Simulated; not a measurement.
**YVO4 (I4_1/amd): V_O, q = 0**

Aim: the structure, spin and electronic states of V_O in YVO4 (I4_1/amd) with charge 0. The model is a cell of 24 host atoms with 1 O taken out.

Method: plane-wave PAW DFT, PBEsol; relaxation and single points of a defect supercell.

**1. The structure**

The cell holds 23 atoms: 4 Y, 4 V and 15 O. Its edges and angles: a = 7.108 Å, b = 7.108 Å, c = 6.240 Å, α = 90.0°, β = 90.0°, γ = 90.0°. It derives from YVO4 (space group I4_1/amd). Nearest the centre at fractional (0.185, 0.500, 0.575): V7 at 1.71 Å, Y2 at 2.29 Å, Y3 at 2.42 Å, O15 at 2.62 Å, O20 at 2.67 Å, O22 at 2.86 Å, O16 at 2.86 Å, O10 at 3.03 Å.

Screening for the image-charge correction: ε∞ = (4.01, 4.01, 4.89), ε0 = (9.78, 9.78, 15.47), from a response run on this crystal (DFPT, PBEsol) at that run's own cell.

The cell's shortest repeat is 6.2 Å.

**2. Geometry, PBEsol**

Each atom starts 0.05 Å or so off its site in a random direction: a symmetric start keeps its symmetry, and would miss off-centre moves and Jahn–Teller distortions. Forces are taken at one point at (¼, ¼, ¼).

q0.relax/input.yaml reads:

```yaml
crystal:
  lattice:
    - [7.10835793, 0.0, 0.0]
    - [0.0, 7.10835793, 0.0]
    - [0.0, 0.0, 6.23950391]
  atoms:
    - { symbol: "Y", position: [0.0, 0.0, 0.0] }
    - { symbol: "Y", position: [0.5, 0.5, 0.5] }
    - { symbol: "Y", position: [0.0, 0.5, 0.25] }
    - { symbol: "Y", position: [0.5, 0.0, 0.75] }
    - { symbol: V, position: [0.0, 0.0, 0.5] }
    - { symbol: V, position: [0.5, 0.5, 0.0] }
    - { symbol: V, position: [0.0, 0.5, 0.75] }
    - { symbol: V, position: [0.5, 0.0, 0.25] }
    - { symbol: O, position: [0.18462198, 0.5, 0.57520486] }
    - { symbol: O, position: [0.68462198, 0.0, 0.07520486] }
    - { symbol: O, position: [0.0, 0.18462198, 0.32520486] }
    - { symbol: O, position: [0.5, 0.68462198, 0.82520486] }
    - { symbol: O, position: [0.0, 0.81537802, 0.32520486] }
    - { symbol: O, position: [0.5, 0.31537802, 0.82520486] }
    - { symbol: O, position: [0.31537802, 0.0, 0.07520486] }
    - { symbol: O, position: [0.81537802, 0.5, 0.57520486] }
    - { symbol: O, position: [0.0, 0.68462198, 0.92479514] }
    - { symbol: O, position: [0.5, 0.18462198, 0.42479514] }
    - { symbol: O, position: [0.18462198, 0.0, 0.67479514] }
    - { symbol: O, position: [0.68462198, 0.5, 0.17479514] }
    - { symbol: O, position: [0.31537802, 0.5, 0.17479514] }
    - { symbol: O, position: [0.81537802, 0.0, 0.67479514] }
    - { symbol: O, position: [0.0, 0.31537802, 0.92479514] }
    - { symbol: O, position: [0.5, 0.81537802, 0.42479514] }
  supercell: [1, 1, 1]
  defects: [{ vacancy: 8 }]
basis:
  ecutwfc: 420
  xc_grid: 2
hamiltonian:
  xc: pbesol
  pseudopotentials: { kind: paw, paw: { folder: soft_1 }, xc_functional: pbe }
kpoints:
  mp_grid: { grid: [1, 1, 1], shift: [0.25, 0.25, 0.25] }
scf:
  occupations: { method: fixed }
  max_iter: 60
output:
  forces: true
  charged_corrections: { epsilon: [4.01, 4.01, 4.89], static_epsilon: [9.78, 9.78, 15.47] }
relax:
  f_tol: 0.02
  max_steps: 80
  random_displacement: { amplitude: 0.05, seed: 9416 }
checkpoint:
  write: "../q0.relax.run"
  compress: false
  write_wavefunctions: true
  write_every: 100000
```

The run is started by

```bash
> dft run input.yaml --threads 4 --pin off --max-ram 15073MiB --backend cpu --events-out ev --progress --plain --runs-dir out
```

Numbers of over 12 decimals in the logs are rounded to 6 here.

The program printed:

```text
[... repeated set-up lines and file paths are left out, and long positions are rounded to six places ...]
Engine: dft, x86_64-unknown-linux-gnu
Pseudopotentials: kind: paw
Pseudopotential: Y, paw, valence charge 11, recommended cutoff 420 eV (normal), soft_1/Y.paw
Pseudopotential: V, paw, valence charge 13, recommended cutoff 420 eV (normal), soft_1/V.paw
Pseudopotential: O, paw, valence charge 6, recommended cutoff 420 eV (normal), soft_1/O.paw
Functional definition: PBEsol
  exchange = pbesol_x
  correlation = pbesol_c
Crystal: 23 atoms, lattice volume = 315.274 Å³
Basis set: ecut = 420 eV, 6121 PW (Γ), exchange–correlation on 96×96×90 points (8 copies of the dense FFT grid, shifted against one another)
Bands: 116, of which v1, the nominal top of the filled ones, is band 93 counted from 1 (92 counted from 0)
Symmetry: 1 space group operations
k-points: 1
Non-local potential: Y, projectors of the file, l = 0: 3, l = 1: 2, l = 2: 2, l = 3: 1
Non-local potential: V, projectors of the file, l = 0: 3, l = 1: 2, l = 2: 3, l = 3: 1
Non-local potential: O, projectors of the file, l = 0: 2, l = 1: 2, l = 2: 1
PAW form: soft (Blöchl's): semilocal exchange-correlation on the pseudo side does not see the compensation charge
PAW frozen core: Y, regenerated for the run's functional, and the local potential with it (the file was generated under x = pbe(κ = 0.804, μ = 0.219515), c = pbe(β = 0.066725))
PAW frozen core: V, regenerated for the run's functional, and the local potential with it (the file was generated under x = pbe(κ = 0.804, μ = 0.219515), c = pbe(β = 0.066725))
PAW frozen core: O, regenerated for the run's functional, and the local potential with it (the file was generated under x = pbe(κ = 0.804, μ = 0.219515), c = pbe(β = 0.066725))
PAW one-centre angular grid: Y, 590 points (default); XC on 64 Gauss nodes
PAW one-centre angular grid: V, 590 points (default); XC on 64 Gauss nodes
PAW one-centre angular grid: O, 110 points (default); XC on 64 Gauss nodes
Initial density: superposition of atomic densities (chi_scale 0.1, normalization cell, long waves kept (reshape's long-wave potential 0.11 eV rms))
Initial wavefunctions: pseudopotential atomic-orbital guess
Functional: x = pbesol(κ = 0.804, μ = 0.123457), c = pbesol(β = 0.046)
SCF iter   1: F=—  HF=-35167.050640 eV  |F-HF|=—  |Δ(HF+E_count)|=         —  Δρ=6.96e-2  dr2=1.88e1  ethr=3.10e-3  ⟨swp⟩=3.0  Hψ=315  notcnv=0  defer=17
preconditioner: auto → Resta (q_TF=auto, 2.499 Å⁻¹)  ε∞=5.1  [insulator: Δε(μ)=0.792 eV  Ē_g=12.536 eV  n_scr=80 (ndim 8)  ℏωp=25.3 eV  f_vac=0.000  ε∞_Penn≈5.1]
SCF iter   2: F=—  HF=-35166.696956 eV  |F-HF|=—  |Δ(HF+E_count)|=   3.54e-1  Δρ=6.72e-2  dr2=1.86e1  ethr=3.10e-3  ⟨swp⟩=2.0  Hψ=220  notcnv=0  defer=18
SCF iter   3: F=—  HF=-35164.502804 eV  |F-HF|=—  |Δ(HF+E_count)|=    2.19e0  Δρ=2.93e-2  dr2=3.45e0  ethr=3.10e-3  ⟨swp⟩=2.0  Hψ=224  notcnv=0  defer=15
SCF iter   4: F=—  HF=-35164.087252 eV  |F-HF|=—  |Δ(HF+E_count)|=   4.16e-1  Δρ=2.01e-2  dr2=1.54e0  ethr=1.85e-3  ⟨swp⟩=3.0  Hψ=221  notcnv=0  defer=15
SCF iter   5: F=—  HF=-35163.893493 eV  |F-HF|=—  |Δ(HF+E_count)|=   1.94e-1  Δρ=5.88e-3  dr2=1.45e-1  ethr=8.29e-4  ⟨swp⟩=2.0  Hψ=155  notcnv=0  defer=16
SCF iter   6: F=—  HF=-35163.903695 eV  |F-HF|=—  |Δ(HF+E_count)|=   1.02e-2  Δρ=3.06e-3  dr2=3.46e-2  ethr=7.80e-5  ⟨swp⟩=2.0  Hψ=146  notcnv=0  defer=20
SCF iter   7: F=—  HF=-35163.911136 eV  |F-HF|=—  |Δ(HF+E_count)|=   7.44e-3  Δρ=1.50e-3  dr2=7.76e-3  ethr=1.86e-5  ⟨swp⟩=3.0  Hψ=200  notcnv=0  defer=21
SCF iter   8: F=—  HF=-35163.912679 eV  |F-HF|=—  |Δ(HF+E_count)|=   1.54e-3  Δρ=8.67e-4  dr2=2.63e-3  ethr=4.17e-6  ⟨swp⟩=2.0  Hψ=149  notcnv=0  defer=21
SCF iter   9: F=—  HF=-35163.913300 eV  |F-HF|=—  |Δ(HF+E_count)|=   6.22e-4  Δρ=4.86e-4  dr2=8.54e-4  ethr=1.41e-6  ⟨swp⟩=2.0  Hψ=149  notcnv=0  defer=21
SCF iter  10: F=—  HF=-35163.913562 eV  |F-HF|=—  |Δ(HF+E_count)|=   2.61e-4  Δρ=2.05e-4  dr2=1.62e-4  ethr=4.59e-7  ⟨swp⟩=2.0  Hψ=146  notcnv=0  defer=21
SCF iter  11: F=—  HF=-35163.913609 eV  |F-HF|=—  |Δ(HF+E_count)|=   4.73e-5  Δρ=8.32e-5  dr2=2.66e-5  ethr=8.73e-8  ⟨swp⟩=2.0  Hψ=146  notcnv=0  defer=21
SCF iter  12: F=—  HF=-35163.913620 eV  |F-HF|=—  |Δ(HF+E_count)|=   1.10e-5  Δρ=5.62e-5  dr2=1.10e-5  ethr=5.38e-9  ⟨swp⟩=4.0  Hψ=351  notcnv=0
SCF iter  13: F=-35163.913619 eV  HF=-35163.913622 eV  |F-HF|=2.53e-6  |Δ(HF+E_count)|=   2.07e-6  Δρ=3.34e-5  dr2=3.98e-6  ethr=5.38e-9  ⟨swp⟩=4.0  Hψ=307  notcnv=0
SCF 1 converged in 13 iterations: F = -35163.913619 eV  dr2 = 3.98e-6
  greatest PAW one-centre occupation: 1.000 electrons in one spin orbital (limit 2), on the V atom at site 5 (counted from 0), in its partial waves of l = 0
relax step   1: F+E_penalty+E_count = -35163.91361938 eV  Δ(F+E_penalty+E_count) = +0.000e0 eV  max|allowed force component| = 3.589e0 eV/Å  Δτ_max = 0.0000 Å  (13 SCF iters, dr2 threshold 1.00e-5 eV, accepted)
[... the SCF cycles and remarks between the steps are left out from here to the last step ...]
relax step   2: F+E_penalty+E_count = -35164.44388561 eV  Δ(F+E_penalty+E_count) = -5.303e-1 eV  max|allowed force component| = 1.062e0 eV/Å  Δτ_max = 0.1495 Å  (8 SCF iters, dr2 threshold 1.00e-4 eV, accepted)
relax step   3: F+E_penalty+E_count = -35164.62127380 eV  Δ(F+E_penalty+E_count) = -1.774e-1 eV  max|allowed force component| = 2.498e-1 eV/Å  Δτ_max = 0.1213 Å  (8 SCF iters, dr2 threshold 7.05e-5 eV, accepted)
relax step   4: F+E_penalty+E_count = -35164.62515798 eV  Δ(F+E_penalty+E_count) = -3.884e-3 eV  max|allowed force component| = 3.238e-1 eV/Å  Δτ_max = 0.1390 Å  (9 SCF iters, dr2 threshold 3.90e-6 eV, accepted)
relax step   5: F+E_penalty+E_count = -35164.64998821 eV  Δ(F+E_penalty+E_count) = -2.483e-2 eV  max|allowed force component| = 3.071e-2 eV/Å  Δτ_max = 0.0576 Å  (8 SCF iters, dr2 threshold 6.55e-6 eV, accepted)
relax step   6: F+E_penalty+E_count = -35164.64953406 eV  Δ(F+E_penalty+E_count) = +4.542e-4 eV  max|allowed force component| = 4.463e-2 eV/Å  Δτ_max = 0.0162 Å  (9 SCF iters, rejected (line search))
SCF iter   1: F=—  HF=-35164.650021 eV  |F-HF|=—  |Δ(HF+E_count)|=         —  Δρ=8.87e-4  dr2=9.83e-4  ethr=5.53e-6  ⟨swp⟩=5.0  Hψ=247  notcnv=0  defer=21
SCF iter   2: F=—  HF=-35164.650020 eV  |F-HF|=—  |Δ(HF+E_count)|=   1.29e-6  Δρ=4.85e-4  dr2=3.22e-4  ethr=5.28e-7  ⟨swp⟩=2.0  Hψ=153  notcnv=0  defer=21
SCF iter   3: F=—  HF=-35164.650040 eV  |F-HF|=—  |Δ(HF+E_count)|=   2.06e-5  Δρ=3.15e-4  dr2=2.69e-4  ethr=1.73e-7  ⟨swp⟩=2.0  Hψ=177  notcnv=0  defer=18
SCF iter   4: F=—  HF=-35164.650050 eV  |F-HF|=—  |Δ(HF+E_count)|=   1.03e-5  Δρ=1.96e-4  dr2=1.56e-4  ethr=1.45e-7  ⟨swp⟩=2.0  Hψ=177  notcnv=0  defer=17
SCF iter   5: F=—  HF=-35164.650030 eV  |F-HF|=—  |Δ(HF+E_count)|=   2.01e-5  Δρ=4.08e-5  dr2=5.14e-6  ethr=8.37e-8  ⟨swp⟩=2.0  Hψ=143  notcnv=0  defer=15
SCF iter   6: F=—  HF=-35164.650265 eV  |F-HF|=—  |Δ(HF+E_count)|=   2.34e-4  Δρ=3.20e-5  dr2=3.29e-6  ethr=2.76e-9  ⟨swp⟩=2.0  Hψ=190  notcnv=0  defer=15
SCF iter   7: F=—  HF=-35164.650265 eV  |F-HF|=—  |Δ(HF+E_count)|=   2.15e-8  Δρ=1.21e-5  dr2=4.21e-7  ethr=1.77e-9  ⟨swp⟩=2.0  Hψ=146  notcnv=0  defer=15
SCF iter   8: F=-35164.650265 eV  HF=-35164.650265 eV  |F-HF|=7.76e-9  |Δ(HF+E_count)|=   8.38e-8  Δρ=4.13e-6  dr2=5.70e-8  ethr=5.38e-11  ⟨swp⟩=3.0  Hψ=360  notcnv=0
SCF 7 converged in 8 iterations: F = -35164.650265 eV  dr2 = 5.70e-8
relax step   7: F+E_penalty+E_count = -35164.65026461 eV  Δ(F+E_penalty+E_count) = -2.764e-4 eV  max|allowed force component| = 8.850e-3 eV/Å  Δτ_max = 0.0069 Å  (8 SCF iters, accepted)
NSCF: frozen V_eff on 1 k-points
the band table was solved once a step of the walk had ended and its energy, with any forces and stress, was formed, with the checks that follow a solve (551 applications of the Hamiltonian). They found nothing against the state; [...]
SCF converged after 8 iterations
Free energy (F): -35164.650265 eV
Harris-Foulkes:  -35164.650265 eV  (|F-HF|=7.76e-9)
Internal energy: -35164.650265 eV  (E = F + TS)
E sigma→0 (E₀):  -35164.650265 eV
Fermi energy:    8.715880 eV
--- Per-component energies (eV) ---
  E_band       = -1716.132926
  E_kinetic    = 4960.458272
  E_local      = -14782.563839  (includes V_loc(G=0)·N_el)
  E_nonlocal   = 1219.835829
  E_hartree    = 5643.337268
  E_xc         = -2226.974117
  E_vxc        = -2761.100712  (∫ρ·V_xc dr)
  E_paw        = -17795.092461  (= ΣΔE_a)
  E_vpaw       = -1639.453103  (= ΣTr[D̂ρ^β])
  E_aug_tail   = 0.016659  (compensation charges beyond the density's cutoff)
  E_ewald      = -12185.391006
  E_core_change = 1.723129  (= ΣΔE_core)
  E_smearing   = -0.000000  (= −TS)
  E_closure    = 0.000000  (closes the sum)
  Σ components = -35164.650265   (vs F -35164.650265, Δ=0.00e0)
--- Forces (eV/Å), atoms counted from 1 ---
  atom   1  Y     -0.00159193    -0.00074043    -0.00298776
  atom   2  Y     -0.00273866     0.00169407    -0.00696207
  atom   3  Y      0.00237493    -0.00525652    -0.00100994
  atom   4  Y      0.00118735     0.00189529     0.00202228
  atom   5  V     -0.00142041     0.00608905     0.00524696
  atom   6  V     -0.00838750    -0.00431706     0.00568474
  atom   7  V      0.00110413    -0.00366122     0.00061289
  atom   8  V      0.00501648     0.00279959    -0.00048146
  atom   9  O     -0.00317621     0.00233994     0.00354481
  atom  10  O      0.00031304    -0.00156338     0.00101102
  atom  11  O     -0.00032523    -0.00008415    -0.00272080
  atom  12  O      0.00066689    -0.00264621    -0.00063716
  atom  13  O     -0.00169734     0.00131426     0.00365502
  atom  14  O     -0.00096579     0.00219264     0.00021797
  atom  15  O      0.00099129     0.00105619    -0.00323038
  atom  16  O     -0.00208055     0.00367655    -0.00088922
  atom  17  O      0.00076479    -0.00407837    -0.00467702
  atom  18  O     -0.00223982    -0.00242795    -0.00191188
  atom  19  O      0.00885181     0.00288109     0.00644033
  atom  20  O      0.00298458    -0.00086277    -0.00212564
  atom  21  O      0.00006813    -0.00149743    -0.00299734
  atom  22  O      0.00013558     0.00087682     0.00203968
  atom  23  O      0.00021448     0.00026949     0.00018260
  max |Σ_I F_I| component: 5.05e-5 eV/Å
--- Band table (eV) ---
  k-point 0: bands = ["-57.2164", "-57.2155", "-57.1193", "-56.1872", [... 108 left out ...] "11.9101", "12.9790", "13.1782", "13.3044"]
--- Relaxed structure (7 steps of the walk, 6 accepted, 0 SCFs on fresh bases) ---
  F+E_penalty+E_count = -35164.65026461 eV   max|allowed force component| = 8.850e-3 eV/Å
  atoms:
    - { symbol: Y, position: [0.005994, 0.000108, -0.000968] }
    - { symbol: Y, position: [0.506619, 0.499080, 0.499144] }
    - { symbol: Y, position: [-0.007980, 0.499907, 0.234089] }
    - { symbol: Y, position: [0.503355, -0.001000, 0.750592] }
    - { symbol: V, position: [0.004338, 0.000851, 0.498620] }
    - { symbol: V, position: [0.487239, 0.498524, 0.001450] }
    - { symbol: V, position: [-0.015752, 0.500909, 0.752705] }
    - { symbol: V, position: [0.504742, -0.000849, 0.251032] }
    - { symbol: O, position: [0.689599, -0.000535, 0.076471] }
    - { symbol: O, position: [0.005324, 0.186161, 0.323665] }
    - { symbol: O, position: [0.490713, 0.682686, 0.826415] }
    - { symbol: O, position: [0.007493, 0.814260, 0.325901] }
    - { symbol: O, position: [0.491247, 0.315445, 0.823700] }
    - { symbol: O, position: [0.320957, -0.000808, 0.075300] }
    - { symbol: O, position: [0.821054, 0.499611, 0.552076] }
    - { symbol: O, position: [0.008400, 0.688506, 0.919968] }
    - { symbol: O, position: [0.503585, 0.183620, 0.427060] }
    - { symbol: O, position: [0.188987, -8.084106156128337e-6, 0.673519] }
    - { symbol: O, position: [0.676223, 0.498269, 0.171378] }
    - { symbol: O, position: [0.311357, 0.498565, 0.196961] }
    - { symbol: O, position: [0.818516, -0.000592, 0.672622] }
    - { symbol: O, position: [0.011813, 0.312445, 0.916945] }
    - { symbol: O, position: [0.503717, 0.813798, 0.425045] }
```

It took 8 s on 4 threads of Intel Xeon Platinum 8488C (Sapphire Rapids), shared host; peak memory 0.62 GiB.

Step by step:

```
step  energy less that of the first step (eV)  largest force component (eV/Å)
   1                                   0.0000                          3.5891
   2                                  -0.5303                          1.0623
   3                                  -0.7077                          0.2498
   4                                  -0.7115                          0.3238
   5                                  -0.7364                          0.0307
   6                                  -0.7359                          0.0446
   7                                  -0.7366                          0.0089
```

Relaxation step 6 was tried and not accepted.

The atoms that moved most (Å, from the sites as typed, ahead of the random displacement, the mean shift of all atoms taken out):

```csv
atom,dx,dy,dz,length
O20,-0.035,-0.007,0.147,0.151
O15,0.033,0.001,-0.136,0.140
V7,-0.119,0.010,0.025,0.122
Y3,-0.064,0.003,-0.091,0.111
V6,-0.098,-0.007,0.017,0.099
O22,0.077,-0.017,-0.041,0.089
O11,-0.073,-0.010,0.016,0.075
O13,-0.069,0.004,-0.001,0.069
```

The relaxed structure:

```xyz
23
Lattice="7.1084 0.0000 0.0000 0.0000 7.1084 0.0000 0.0000 0.0000 6.2395" Properties=species:S:1:pos:R:3 pbc="T T T"
Y     0.0426    0.0008   -0.0060
Y     3.6012    3.5476    3.1144
Y    -0.0567    3.5535    1.4606
Y     3.5780   -0.0071    4.6833
V     0.0308    0.0060    3.1111
V     3.4635    3.5437    0.0090
V    -0.1120    3.5606    4.6965
V     3.5879   -0.0060    1.5663
O     4.9019   -0.0038    0.4771
O     0.0378    1.3233    2.0195
O     3.4882    4.8528    5.1564
O     0.0533    5.7880    2.0335
O     3.4920    2.2423    5.1395
O     2.2815   -0.0057    0.4698
O     5.8363    3.5514    3.4447
O     0.0597    4.8941    5.7401
O     3.5797    1.3052    2.6646
O     1.3434   -0.0001    4.2024
O     4.8068    3.5419    1.0693
O     2.2132    3.5440    1.2289
O     5.8183   -0.0042    4.1968
O     0.0840    2.2210    5.7213
O     3.5806    5.7848    2.6521
```

The largest force component ends at 0.0088 eV/Å, within the tolerance of 0.02 eV/Å. The energy fell by 0.74 eV, counted from the randomly displaced start.

The atoms nearest to the centre after the run:

```csv
atom,distance (Å)
V7,1.804
Y2,2.338
O20,2.526
Y3,2.531
O15,2.588
O22,2.799
O16,2.827
O13,2.979
O11,2.979
O12,2.999
O10,3.011
```

(Continued in part 2 of 2.)

[Logs are printed without paths, hosts, clocks, repeated set-up lines and the standing remarks that a program may print on its own settings, such as how far it seeks lower states.]

[Hosts, paths, dates, database ids (printed as entryN), source tags and the programs' standing remarks are cut or masked in the printed files.]

[A defect's name tells the site on which it was built; relaxed atoms can leave that site.]

[For some hosts the program warned that the k-mesh of the response run may be too coarse for force constants and the static dielectric constant; such warnings are not shown here.]
